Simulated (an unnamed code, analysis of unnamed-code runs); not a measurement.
# Calculated records

Some values are withheld and marked by numbers in brackets.

Migration in Li5SbO5 (C2/m): V_Li hop (2.7 Å), charge −1. The cell holds 43 atoms: 19 Li, 4 Sb and 20 O. Cell: a = 7.062 Å, b = 9.527 Å, c = 10.478 Å, α = 41.0°, β = 91.5°, γ = 76.7°. It derives from Li5SbO5 (space group C2/m). Nearest the centre at fractional (0.700, 0.401, 0.300): Li18 at 1.32 Å, O42 at 1.46 Å, O30 at 1.94 Å, Li12 at 2.18 Å, Li15 at 2.18 Å, O27 at 2.48 Å, O24 at 2.48 Å, O39 at 2.65 Å. The cell carries charge −1. The calculation used plane-wave PAW DFT, PBEsol; relaxation of all atoms of a defect supercell at fixed charge in a uniform background (and 2 further levels or steps) in the unnamed code, with cutoff 420 eV, 1×1×1 k-mesh, hop length ideal 2.74133 Å in one of its runs. The barrier forward is 0.90 eV and the barrier backward is [1]. The end less start is 0.21 eV and the hop length is 2.66 Å. The band iterations, as the log counts them are 17. It took 4 runs, 7.9 min in all on 4 threads of Arm Neoverse V1, shared host (the runs of this entry). The cell carries charge −1 in a uniform background. One k-point samples the zone, so gaps and level spacings can miss the band edges. Limits: one k-point off the zone centre stands for the whole zone; periodic copies of the defect are only 7.1 Å apart; spin–orbit coupling, which can matter with heavy atoms, is left out.

Fill in the bracketed values.

[1] barrier backward (V_Li hop (2.7 A)): 0.69 eV. The top of the band lies 0.90 eV above the start and 0.69 eV above the end.

[Hosts, paths, dates, database ids (printed as entryN), source tags and the programs' standing remarks are cut or masked in the printed files.]
